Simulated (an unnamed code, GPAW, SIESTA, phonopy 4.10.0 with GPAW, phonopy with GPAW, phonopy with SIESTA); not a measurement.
## ZrB2 (P6/mmm): zone-centre modes from displaced atoms

Wanted: relaxed cell and Γ modes of ZrB2 (P6/mmm), from more than one program.

Main program and level: GPAW 26.7.0; DFT LDA, scalar-relativistic, plane waves, GPAW PAW setups (first level).

### 1. Set-up

The structure is hexagonal, space group P6/mmm (No. 191). Conventional cell: a = 3.170 Å, b = 3.170 Å, c = 3.533 Å, α = 90.00°, β = 90.00°, γ = 120.00°. Nearest to Zr lie 12 B at 2.54 Å. Nearest to B lie 3 B at 1.83 Å and 6 Zr at 2.54 Å. Farther neighbours are not listed.

### 2. A first look

A cheap run with smearing and empty bands tells whether the crystal has a gap, which sets the smearing width and the k meshes later on.

This step: DFT LDA, scalar-relativistic, plane waves, PAW (unnamed code).

The input, input.yaml:

```yaml
crystal:
  lattice:
    - [3.17, 0.0, 0.0]
    - [-1.585, 2.74530053, 0.0]
    - [0.0, 0.0, 3.533]
  atoms:
    - { symbol: Zr, position: [0.0, 0.0, 0.0] }
    - { symbol: B, position: [0.3333333333, 0.6666666667, 0.5] }
    - { symbol: B, position: [0.6666666667, 0.3333333333, 0.5] }
kpoints:
  mp_grid: { grid: [6, 6, 6] }
hamiltonian:
  xc: lda
scf:
  occupations: { method: gaussian, width: 0.1 }
output:
  forces: true
  stress: true
  eigenvalues: true
```

The run is started by

```
$ dft run input.yaml --threads 4 --pin off --max-ram 9216MiB --backend cpu --events-out ev --progress --plain --runs-dir out
```

Numbers of over 12 decimals in the logs are rounded to 6 here.

What it wrote:

```text
Engine: dft, x86_64-unknown-linux-gnu
Pseudopotentials: kind: paw
Pseudopotential: Zr, paw, valence charge 12, recommended cutoff 420 eV (normal), Zr.paw
Pseudopotential: B, paw, valence charge 3, recommended cutoff 420 eV (normal), B.paw
Functional definition: SPW92
  exchange = slater_x
  correlation = pw_c
Crystal: 3 atoms, lattice volume = 30.746 Å³
Basis set: ecut = 420 eV, 575 PW (Γ)
Bands: 13, of which v1, the nominal top of the filled ones, is band 9 counted from 1 (8 counted from 0)
Symmetry: 24 space group operations
Space group: P6/mmm (ITA 191), of the structure as read, at distance tolerance 3.1e-5 Å
k-points: 28 of 216
Non-local potential: Zr, projectors of the file, l = 0: 3, l = 1: 2, l = 2: 2, l = 3: 2
Non-local potential: B, projectors of the file, l = 0: 2, l = 1: 2, l = 2: 1
PAW form: soft (Blöchl's): semilocal exchange-correlation on the pseudo side does not see the compensation charge
[...]
E_core_change = 0.462069  (= ΣΔE_core)
  E_smearing   = -0.005123  (= −TS)
  E_closure    = -0.000000  (closes the sum)
  Σ components = -4380.192600   (vs F -4380.192600, Δ=0.00e0)
--- Forces (eV/Å), atoms counted from 1 ---
  atom   1  Zr     0.00000000     0.00000000     0.00000000
  atom   2  B      0.00000000     0.00000000     0.00000000
  atom   3  B      0.00000000     0.00000000     0.00000000
  max |Σ_I F_I| component: 3.70e-17 eV/Å
--- Stress (GPa, compression-positive) ---
       -8.144457      -0.000000       0.000000
        0.000000      -8.144457       0.000000
        0.000000       0.000000      -9.455456
  P = ⅓ Tr σ = -8.5815 GPa (-85.815 kbar)
--- Band table (eV; the first three rows and the last of 28) ---
  k-point 0: bands = [... 5 lower, 12.9042, 12.9042, 12.9374, 13.2201, 18.8947, 18.8947, 19.6793, 19.6793]
  k-point 1: bands = [... 5 lower, 11.2875, 13.1624, 13.1624, 14.7556, 17.5243, 17.5243, 18.9025, 18.9025]
  k-point 2: bands = [... 5 lower, 9.5314, 13.8856, 13.8856, 16.2742, 16.2742, 16.3981, 17.3383, 17.3383]
  k-point 27: bands = [... 5 lower, 6.8939, 10.6371, 12.8917, 12.8917, 19.5690, 21.5715, 21.5715, 22.0858]
[key lines of the parts left out:]
SCF converged after 6 iterations
Free energy (F): -4380.192600 eV
Fermi energy:    15.145200 eV
```

The job ended after 1.8 s (4 threads of Intel Xeon Platinum 8375C at 2.90GHz (Ice Lake), shared host; peak memory 0.49 GiB).

Worked out from the results:

```
pressure          : -8.581 GPa
volume per atom   : 10.25 Å³
gap on the k-mesh : 0 eV
```

No gap opens on this mesh, so smearing is kept; the start stands at -8.6 GPa.

### 3. The level's own cell, GPAW LDA

A level has its own equilibrium cell, which is sought here; levels that aren't relaxed below take the first one's cell. Plane waves don't move with the atoms and converge with the cutoff; the PAW setups add fixed atomic parts.

This step: DFT LDA, scalar-relativistic, plane waves, GPAW PAW setups (GPAW 26.7.0).

The input, relax.py:

```python
import os
import numpy as np
from ase.io import read, write
from gpaw import GPAW, PW, FermiDirac
from ase.constraints import FixSymmetry
from ase.optimize import BFGS
from ase.filters import FrechetCellFilter

def calculator(label):
    return GPAW(mode=PW(850), xc='LDA', kpts={'size': (15, 15, 12), 'gamma': True}, occupations=FermiDirac(0.1),
                convergence={'forces': 1e-4, 'density': 1e-7}, maxiter=200, txt=label + '.txt')

atoms = read('POSCAR')
atoms.set_constraint(FixSymmetry(atoms, symprec=1e-3))
atoms.calc = calculator('relax')
opt = BFGS(FrechetCellFilter(atoms), trajectory='relax.traj')
if not opt.run(fmax=0.002, steps=80):
    raise RuntimeError('relaxation not converged')
print('cell', atoms.cell.cellpar().round(4), 'volume per atom', round(atoms.get_volume() / len(atoms), 4))
```

The input, POSCAR:

```
Zr B 
 1.0000000000000000
     3.1699999999999999    0.0000000000000000    0.0000000000000000
    -1.5850000000000000    2.7453005300000002    0.0000000000000000
     0.0000000000000000    0.0000000000000000    3.5329999999999999
 Zr  B  
   1   2
Direct
  0.0000000000000000  0.0000000000000000  0.0000000000000000
  0.3333333333000000  0.6666666667000001  0.5000000000000000
  0.6666666667000000  0.3333333333000000  0.5000000000000000
```

The run is started by

```
$ mpirun -n 4 gpaw python relax.py
```

What it wrote:

```text
[clock times left out]
Step          Energy          fmax
BFGS:    0      -26.430910        0.632636
BFGS:    1      -26.445747        0.494536
BFGS:    2      -26.468308        0.034278
BFGS:    3      -26.468406        0.025208
BFGS:    4      -26.468425        0.024319
BFGS:    5      -26.468472        0.009225
BFGS:    6      -26.468467        0.002130
BFGS:    7      -26.468464        0.000191
cell [  3.1292   3.1292   3.4811  90.      90.     120.    ] volume per atom 9.84
cell [  3.1292   3.1292   3.4811  90.      90.     120.    ] volume per atom 9.84
cell [  3.1292   3.1292   3.4811  90.      90.     120.    ] volume per atom 9.84
cell [  3.1292   3.1292   3.4811  90.      90.     120.    ] volume per atom 9.84
```

The steps of the relaxation:

```
step  energy less that of the first step (eV)  volume (Å³)
   1                                   0.0000        30.75
   2                                  -0.0148        30.47
   3                                  -0.0374        29.49
   4                                  -0.0375        29.52
   5                                  -0.0375        29.53
   6                                  -0.0376        29.53
   7                                  -0.0376        29.52
   8                                  -0.0376        29.52
```

```
conventional cell, symmetrised  before  after  change
                         a (Å)   3.170  3.129  -1.3 %
                         b (Å)   3.170  3.129  -1.3 %
                         c (Å)   3.533  3.481  -1.5 %
              volume (Å³/atom)   10.25   9.84  -4.0 %
```

The relaxed structure:

```
Zr B
1.0
     3.12923    0.00000    0.00000
    -1.56462    2.71000    0.00000
     0.00000    0.00000    3.48105
Zr B
1 2
Direct
  0.00000 0.00000 0.00000
  0.33333 0.66667 0.50000
  0.66667 0.33333 0.50000
```

Numbers from this step:

```yaml
volume_per_atom: 9.840 Å³
```

The cutoff is raised for this step, since the stress converges more slowly than the forces and a low one would shrink the cell.

### 4. Forces on displaced atoms, GPAW LDA (own cell)

At the zone centre all cells move alike, so single atoms of the unit cell are moved, by 0.02 Å along the few directions that symmetry leaves unlike.

The input, forces.py:

```python
import os
import numpy as np
from ase.io import read, write
from gpaw import GPAW, PW, FermiDirac
from glob import glob
from ase.parallel import parprint, world

def calculator(label):
    return GPAW(mode=PW(600), xc='LDA', kpts={'size': (15, 15, 12), 'gamma': True}, occupations=FermiDirac(0.1),
                convergence={'forces': 1e-4, 'density': 1e-7}, maxiter=200, txt=label + '.txt')

forces = []
for name in sorted(glob('POSCAR-*')):
    atoms = read(name, format='vasp')
    atoms.calc = calculator(name.replace('POSCAR', 'disp'))
    forces.append(atoms.get_forces())
    parprint(name, 'energy', round(atoms.get_potential_energy(), 6), 'eV  largest force', round(float(abs(forces[-1]).max()), 5), 'eV/A', flush=True)
if world.rank == 0:
    np.save('forces.npy', np.array(forces))
```

The input, POSCAR:

```
Zr B 
 1.0000000000000000
     3.1292345165129718    0.0000000000000000    0.0000000000000000
    -1.5646172832564857    2.7099965712655920    0.0000000000000000
     0.0000000000000000    0.0000000000000000    3.4810547999999994
 Zr  B  
   1   2
Direct
  0.0000000000000000  0.0000000000000000  0.0000000000000000
  0.3333333333333333  0.6666666666666666  0.4999999999999999
  0.6666666666666666  0.3333333333333333  0.4999999999999999
```

The input, displace.py:

```python
import phonopy
from phonopy.interface.calculator import read_crystal_structure, write_supercells_with_displacements

cell, info = read_crystal_structure('POSCAR', interface_mode='vasp')
ph = phonopy.Phonopy(cell, supercell_matrix=[1, 1, 1], primitive_matrix='P')
ph.generate_displacements(distance=0.02)
write_supercells_with_displacements('vasp', ph.supercell, ph.supercells_with_displacements)
ph.save('phonopy_disp.yaml')
print(len(ph.supercells_with_displacements), 'displaced supercells of', len(ph.supercell), 'atoms')
```

The run is started by

```
$ python displace.py
$ mpirun -n 4 gpaw python forces.py
```

What it wrote:

```text
POSCAR-001 energy -26.439457 eV  largest force 0.22791 eV/A
POSCAR-002 energy -26.439789 eV  largest force 0.21744 eV/A
```

Numbers from this step:

| Property | Result |
| --- | --- |
| net force left over, by displaced cell | 0, 1.00e-5 eV/Å |

The largest force component is 0.23 eV/Å. The forces are taken at 600 eV, well under the cutoff of the relaxation, so they carry a larger basis error.

### 5. Force constants by phonopy, GPAW LDA (own cell)

Forces over shifts give the constants, symmetry fills in the rest, and the drift of the forces is removed so that the acoustic modes vanish at Γ.

The input, phonons.py:

```python
import numpy as np
import phonopy

ph = phonopy.load('phonopy_disp.yaml', produce_fc=False, is_nac=False)
f = np.load('forces.npy')
ph.forces = f - f.mean(axis=1, keepdims=True)
ph.produce_force_constants()
ph.symmetrize_force_constants()
ph.run_qpoints([[0, 0, 0]])
print('THz', np.round(ph.qpoints.frequencies[0], 3))
ph.set_irreps([0, 0, 0], degeneracy_tolerance=0.05)
ph.show_irreps()
```

The run is started by

```
$ python phonons.py
```

What it wrote:

```text
THz [ 0.     0.     0.    14.061 14.061 14.637 17.387 23.989 23.989]

-------------------------------
  Irreducible representations
-------------------------------
q-point: [0. 0. 0.]
Point group: 6/mmm
Point group at q-point: 6/mmm

Original rotation matrices:

     1         2         3         4         5         6
 --------  --------  --------  --------  --------  --------
  1  0  0  -1  0  0   1 -1  0  -1  1  0   0 -1  0   0  1  0
  0  1  0   0 -1  0   1  0  0  -1  0  0   1 -1  0  -1  1  0
  0  0  1   0  0 -1   0  0  1   0  0 -1   0  0  1   0  0 -1

     7         8         9        10        11        12
 --------  --------  --------  --------  --------  --------
 -1  0  0   1  0  0  -1  1  0   1 -1  0   0  1  0   0 -1  0
  0 -1  0   0  1  0  -1  0  0   1  0  0  -1  1  0   1 -1  0
  0  0  1   0  0 -1   0  0  1   0  0 -1   0  0  1   0  0 -1

    13        14        15        16        17        18
 --------  --------  --------  --------  --------  --------
  0 -1  0   0  1  0  -1  0  0   1  0  0  -1  1  0   1 -1  0
 -1  0  0   1  0  0  -1  1  0   1 -1  0   0  1  0   0 -1  0
  0  0 -1   0  0  1   0  0 -1   0  0  1   0  0 -1   0  0  1

    19        20        21        22        23        24
 --------  --------  --------  --------  --------  --------
  0  1  0   0 -1  0   1  0  0  -1  0  0   1 -1  0  -1  1  0
  1  0  0  -1  0  0   1 -1  0  -1  1  0   0 -1  0   0  1  0
  0  0 -1   0  0  1   0  0 -1   0  0  1   0  0 -1   0  0  1

Transformation matrix:

 1.000  0.000  0.000
 0.000  1.000  0.000
 0.000  0.000  1.000

Rotation matrices after transformation matrix:

     E         i        C6        S3        C3        S6
 --------  --------  --------  --------  --------  --------
  1  0  0  -1  0  0   1 -1  0  -1  1  0   0 -1  0   0  1  0
  0  1  0   0 -1  0   1  0  0  -1  0  0   1 -1  0  -1  1  0
  0  0  1   0  0 -1   0  0  1   0  0 -1   0  0  1   0  0 -1

    C2        sgh       C3        S6        C6        S3
 --------  --------  --------  --------  --------  --------
 -1  0  0   1  0  0  -1  1  0   1 -1  0   0  1  0   0 -1  0
  0 -1  0   0  1  0  -1  0  0   1  0  0  -1  1  0   1 -1  0
  0  0  1   0  0 -1   0  0  1   0  0 -1   0  0  1   0  0 -1

   C2''       sgv       C2'       sgd      C2''       sgv
 --------  --------  --------  --------  --------  --------
  0 -1  0   0  1  0  -1  0  0   1  0  0  -1  1  0   1 -1  0
 -1  0  0   1  0  0  -1  1  0   1 -1  0   0  1  0   0 -1  0
  0  0 -1   0  0  1   0  0 -1   0  0  1   0  0 -1   0  0  1

    C2'       sgd      C2''       sgv       C2'       sgd
 --------  --------  --------  --------  --------  --------
  0  1  0   0 -1  0   1  0  0  -1  0  0   1 -1  0  -1  1  0
  1  0  0  -1  0  0   1 -1  0  -1  1  0   0 -1  0   0  1  0
  0  0 -1   0  0  1   0  0 -1   0  0  1   0  0 -1   0  0  1

Character table:

  1 (  -0.000): Not found. Try adjusting tolerance value in IRREPS.
    ( 3,   0.0) ( 3, 180.0) ( 2,   0.0) ( 2, 180.0) ( 0,   0.0) ( 0,   0.0)
    ( 1, 180.0) ( 1,   0.0) ( 0,   0.0) ( 0,   0.0) ( 2,   0.0) ( 2, 180.0)
    ( 1, 180.0) ( 1,   0.0) ( 1, 180.0) ( 1,   0.0) ( 1, 180.0) ( 1,   0.0)
    ( 1, 180.0) ( 1,   0.0) ( 1, 180.0) ( 1,   0.0) ( 1, 180.0) ( 1,   0.0)

  4 (  14.061): E1u
    ( 2,   0.0) ( 2, 180.0) ( 1,   0.0) ( 1, 180.0) ( 1, 180.0) ( 1,   0.0)
    ( 2, 180.0) ( 2,   0.0) ( 1, 180.0) ( 1,   0.0) ( 1,   0.0) ( 1, 180.0)
    ( 0,   0.0) ( 0,   0.0) ( 0,   0.0) ( 0,   0.0) ( 0,   0.0) ( 0,   0.0)
    ( 0,   0.0) ( 0,   0.0) ( 0,   0.0) ( 0,   0.0) ( 0,   0.0) ( 0,   0.0)

  6 (  14.637): A2u
    ( 1,   0.0) ( 1, 180.0) ( 1,   0.0) ( 1, 180.0) ( 1,   0.0) ( 1, 180.0)
    ( 1,   0.0) ( 1, 180.0) ( 1,   0.0) ( 1, 180.0) ( 1,   0.0) ( 1, 180.0)
    ( 1, 180.0) ( 1,   0.0) ( 1, 180.0) ( 1,   0.0) ( 1, 180.0) ( 1,   0.0)
    ( 1, 180.0) ( 1,   0.0) ( 1, 180.0) ( 1,   0.0) ( 1, 180.0) ( 1,   0.0)

  7 (  17.387): B1g
    ( 1,   0.0) ( 1,   0.0) ( 1, 180.0) ( 1, 180.0) ( 1,   0.0) ( 1,   0.0)
    ( 1, 180.0) ( 1, 180.0) ( 1,   0.0) ( 1,   0.0) ( 1, 180.0) ( 1, 180.0)
    ( 1, 180.0) ( 1, 180.0) ( 1,   0.0) ( 1,   0.0) ( 1, 180.0) ( 1, 180.0)
    ( 1,   0.0) ( 1,   0.0) ( 1, 180.0) ( 1, 180.0) ( 1,   0.0) ( 1,   0.0)

  8 (  23.989): E2g
    ( 2,   0.0) ( 2,   0.0) ( 1, 180.0) ( 1, 180.0) ( 1, 180.0) ( 1, 180.0)
    ( 2,   0.0) ( 2,   0.0) ( 1, 180.0) ( 1, 180.0) ( 1, 180.0) ( 1, 180.0)
    ( 0,   0.0) ( 0,   0.0) ( 0,   0.0) ( 0,   0.0) ( 0,   0.0) ( 0,   0.0)
    ( 0,   0.0) ( 0,   0.0) ( 0,   0.0) ( 0,   0.0) ( 0,   0.0) ( 0,   0.0)
```

Numbers from this step:

```yaml
highest_optical_zone_centre_mode_no_lo_to_term: 800.2 cm⁻¹
lowest_optical_zone_centre_mode: 469.0 cm⁻¹
```

No LO-TO term; unit eigenvectors of the mass-weighted matrix. The modes at Γ (shares of kinetic energy by element, %):

```
mode  frequency (cm⁻¹)  Zr %  B %
   1               0.0    81   19
   2               0.0    81   19
   3               0.0    81   19
   4             469.0    19   81
   5             469.0    19   81
   6             488.2    19   81
   7             580.0     0  100
   8             800.2     0  100
   9             800.2     0  100
```

Displacements in mode 4 (469.0 cm⁻¹), the largest set to 1:
```
Zr1  0.00 -0.24  0.00
B2   0.00  1.00  0.00
B3   0.00  1.00  0.00
```

Displacements in mode 6 (488.2 cm⁻¹), the largest set to 1:
```
Zr1  0.00  0.00 -0.24
B2   0.00  0.00  1.00
B3   0.00  0.00  1.00
```

The lowest optical mode at Γ lies at 469 cm⁻¹.

### 6. The level's own cell, SIESTA LDA DZP

A level has its own equilibrium cell, which is sought here; levels that aren't relaxed below take the first one's cell. Strictly confined atomic orbitals (DZP) keep the basis small; forces then carry an error of the basis and a ripple from the real-space grid.

This step: DFT LDA, numerical atomic orbitals (DZP), PseudoDojo norm-conserving pseudopotentials converted to PSML (SIESTA 5.4.2).

The input, relax.py:

```python
import os
import numpy as np
from ase.io import read, write
from ase.units import Rydberg
from ase.calculators.siesta import Siesta
from ase.calculators.siesta.parameters import Species
from ase.constraints import FixSymmetry
from ase.optimize import BFGS
from ase.filters import FrechetCellFilter

def calculator(label):
    return Siesta(label='siesta', directory=label, command='mpirun -n 4 siesta < PREFIX.fdf > PREFIX.out', xc='PW92', basis_set='DZP',
                  energy_shift=0.005 * Rydberg, mesh_cutoff=800 * Rydberg, spin='non-polarized', pseudo_path=os.path.abspath('pseudo'), symlink_pseudos=True,
                  species=[Species(symbol=e, basis_set='DZP', pseudopotential=e + '.psml') for e in ['Zr', 'B']],
                  fdf_arguments={'kgrid.MonkhorstPack': ['15 0 0 0.0', '0 15 0 0.0', '0 0 12 0.0'], 'SCF.DM.Tolerance': 1e-6, 'MaxSCFIterations': 200, 'SCF.MustConverge': True,
                                 'ElectronicTemperature': '0.1 eV', 'SCF.Mixer.Weight': 0.2, 'SCF.Mixer.History': 8, 'Diag.ParallelOverK': True,
                                 'Grid.CellSampling': ['0.5 0.5 0.0', '0.5 0.0 0.5', '0.0 0.5 0.5']})

atoms = read('POSCAR')
atoms.set_constraint(FixSymmetry(atoms, symprec=1e-3))
atoms.calc = calculator('relax')
opt = BFGS(FrechetCellFilter(atoms), trajectory='relax.traj')
if not opt.run(fmax=0.002, steps=80):
    raise RuntimeError('relaxation not converged')
print('cell', atoms.cell.cellpar().round(4), 'volume per atom', round(atoms.get_volume() / len(atoms), 4))
```

POSCAR is that of step 4.

The run is started by

```
$ python relax.py
```

What it wrote:

```text
[clock times left out]
Step          Energy          fmax
BFGS:    0    -1542.785730        0.178183
BFGS:    1    -1542.786582        0.144134
BFGS:    2    -1542.788443        0.071860
BFGS:    3    -1542.788519        0.062260
BFGS:    4    -1542.788713        0.008216
BFGS:    5    -1542.788719        0.001864
cell [  3.1453   3.1453   3.4663  90.      90.     120.    ] volume per atom 9.8993
```

Relaxation path:

```
step  energy less that of the first step (eV)  largest force (eV/Å)  volume (Å³)
   1                                   0.0000                0.0002        29.52
   2                                  -0.0009                0.0001        29.56
   3                                  -0.0027                0.0001        29.75
   4                                  -0.0028                0.0001        29.75
   5                                  -0.0030                0.0002        29.71
   6                                  -0.0030                0.0002        29.70
```

```
conventional cell, symmetrised  before  after  change
                         a (Å)   3.129  3.145  +0.5 %
                         b (Å)   3.129  3.145  +0.5 %
                         c (Å)   3.481  3.466  -0.4 %
              volume (Å³/atom)    9.84   9.90  +0.6 %
```

The relaxed structure:

```xyz
3
Lattice="3.1453 0.0000 0.0000 -1.5727 2.7239 0.0000 0.0000 0.0000 3.4663" Properties=species:S:1:pos:R:3 pbc="T T T"
Zr    0.0000    0.0000    0.0000
B     0.0000    1.8160    1.7331
B     1.5727    0.9080    1.7331
```

Numbers from this step:

```yaml
volume_per_atom: 9.899 Å³
```

Its volume is 0.6 % above that of the first level.

(Part 1 of 2 ends here.)

[Host names and launcher messages were left out of these logs when they were recorded.]

[Logs are printed without paths, hosts, clocks, repeated set-up lines and the standing remarks that a program may print on its own settings, such as how far it seeks lower states.]

[Hosts, paths, dates, database ids (printed as entryN), source tags and the programs' standing remarks are cut or masked in the printed files.]
